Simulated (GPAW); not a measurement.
# O K edges of NaHO, CaTiO3 and Na2MoO4

How do the cations around the absorber shape the O K edge?

Each spectrum comes from a core-hole supercell calculation (GPAW, LDA, full core hole (charged cell), supercells with 5.5 to 6.4 Å between holes, Gaussian full width 0.9 eV up to 4 eV, rising linearly to 3.5 eV at 25 eV). Logs are left out.

### 1. The absorbers

| crystal | absorber's surroundings | own zero (eV) | rising edge (eV) | first and strongest maxima up to 24 eV above its own zero, eV (height) |
| --- | --- | --- | --- | --- |
| NaHO (P2_1) | 1 H at 0.97 Å, 3 Na at 2.30 to 2.38 Å and 2 Na at 2.46 to 2.49 Å (6-fold, site symmetry 1) | 526.4 | 527.5 | 1.5 eV (0.88), 4.0 eV (2.36), 5.5 eV (2.20), 13.2 eV (0.96) and 20.1 eV (1.09) |
| CaTiO3 (perovskite at 1598 K, I4/mcm) | 2 Ti at 1.95 Å (bent, 170°, site symmetry m2m) | 524.6 | 525.3 | 1.4 eV (1.46), 4.8 eV (2.56), 9.9 eV (1.03) and 13.7 eV (1.66) |
| Na2MoO4 (Fd-3m) | 1 Mo at 1.77 Å (terminal, site symmetry 3m) | 525.8 | 525.3 | 0.1 eV (2.79), 1.7 eV (2.94), 8.3 eV (1.75) and 15.2 eV (1.18) |

The rising edge is the photon energy at which the scaled intensity first reaches 0.6 (total-energy differences plus the lowest empty eigenvalue of the charged cell, less 8.8 eV, the free-atom term for the hole's spin); it carries a common error. In the free atom LDA prices this hole about 4 eV below PBE, which is itself good to a few eV.

### 2. The spectra

Energy from 524.6 eV, the lowest zero; each curve has a mean of 1 over its first 20 eV:

```
E (eV)  NaHO  CaTiO3  Na2MoO4
 -2.00  0.00    0.00     0.00
 -1.25  0.00    0.00     0.00
 -0.50  0.00    0.01     0.00
  0.25  0.00    0.19     0.06
  1.00  0.00    1.09     1.93
  1.75  0.04    1.19     1.65
  2.50  0.34    0.43     2.06
  3.25  0.88    0.87     2.26
  4.00  0.73    1.55     0.37
  4.75  1.61    2.56     0.39
  5.50  2.14    1.51     0.39
  6.25  2.13    0.60     0.87
  7.00  2.12    0.51     0.86
  7.75  2.08    0.68     0.93
  8.50  1.46    0.77     1.23
  9.25  0.95    0.96     1.70
 10.00  0.65    1.03     1.65
 10.75  0.53    0.96     1.25
 11.50  0.51    0.97     0.90
 12.25  0.60    1.21     0.60
 13.00  0.69    1.53     0.42
 13.75  0.78    1.66     0.45
 14.50  0.91    1.42     0.64
 15.25  0.95    0.98     0.92
 16.00  0.82    0.65     1.14
 16.75  0.70    0.54     1.17
 17.50  0.65    0.56     1.03
 18.25  0.64    0.65     0.87
 19.00  0.67    0.77     0.77
 19.75  0.78    0.92     0.72
 20.50  0.93    1.01     0.68
 21.25  1.05    0.99     0.65
 22.00  1.08    0.91     0.66
 22.75  1.04    0.79     0.71
 23.50  0.95    0.68     0.81
 24.25  0.87    0.57     0.92
 25.00  0.81    0.50     1.02
 25.75  0.78    0.47     1.10
 26.50  0.75    0.49     1.13
 27.25  0.70    0.54     1.07
 28.00  0.64    0.60     0.97
 28.75  0.57    0.67     0.85
 29.50  0.52    0.72     0.77
 30.25  0.49    0.76     0.74
 31.00  0.50    0.79     0.72
 31.75  0.53    0.82     0.71
```

### 3. Reading

After the best relative shift (up to 4 eV allowed) the most alike pair, CaTiO3 (perovskite at 1598 K, I4/mcm) and NaHO (P2_1), differs by 45 % r.m.s., the least alike, Na2MoO4 (Fd-3m) and CaTiO3 (perovskite at 1598 K, I4/mcm), by 50 %. Between 0 and 20 eV on the axis shown, these two part most near 2.8 eV, where Na2MoO4 (Fd-3m) is higher by 2.3. The rising edges span 2.2 eV, lowest for CaTiO3 (perovskite at 1598 K, I4/mcm). For NaHO (P2_1): a K edge sees empty p states on the absorber. For CaTiO3 (perovskite at 1598 K, I4/mcm): a K edge sees empty p states; the first features are O p mixed into the empty d states of the Ti neighbours, and the broad ones above probably into the cations' higher empty bands. For Na2MoO4 (Fd-3m): a K edge sees empty p states; the first features are O p mixed into the empty d states of the Mo neighbours, and the broad ones above probably into the cations' higher empty bands.

 Lifetime broadening is put in by hand, and intensities beyond about 20 eV depend on it. Meshes are coarse enough for small ripples in NaHO (P2_1), CaTiO3 (perovskite at 1598 K, I4/mcm) and Na2MoO4 (Fd-3m). All cells keep the holes under 6.5 Å apart, so shapes are probably not fully converged. CaTiO3 (perovskite at 1598 K, I4/mcm) has several inequivalent sites of the absorber; only the listed one is shown, while a measurement adds them all. The structures are entries of the Crystallography Open Database and the Materials Project (computed), used as given.

Wall times in the study that this comes from, which may hold more runs than are used here (GPAW, LDA, cutoff 500 eV), all on 4 MPI ranks of Arm Neoverse V2, shared host:

| run | formula | atoms | k-mesh | spectrum's k-mesh | empty bands | core hole | wall time |
| --- | --- | --- | --- | --- | --- | --- | --- |
| SCF | Na2MoO4 | 14 | 5×5×5 | – | – | – | 42 s |
| SCF | Na2MoO4 | 14 | 4×4×4 | – | – | – | 34 s |
| core-level spectrum | Na2MoO4 | 14 | 4×4×4 | 4×4×4 | 125 | FCH | 2.2 min |
| SCF | CaTiO3 | 10 | 6×6×6 | – | – | – | 90 s |
| SCF | CaTiO3 | 10 | 5×5×5 | – | – | – | 64 s |
| core-level spectrum | CaTiO3 | 10 | 5×5×5 | 6×6×6 | 83 | FCH | 2.9 min |
| SCF | NaHO | 6 | 8×7×5 | – | – | – | 20 s |
| SCF | NaHO | 24 | 3×3×3 | – | – | – | 47 s |
| core-level spectrum | NaHO | 24 | 3×3×3 | 4×4×3 | 141 | FCH | 4.6 min |

[Logs are printed without paths, hosts, clocks, repeated set-up lines and the standing remarks that a program may print on its own settings, such as how far it seeks lower states.]

[Hosts, paths, dates, database ids (printed as entryN), source tags and the programs' standing remarks are cut or masked in the printed files.]
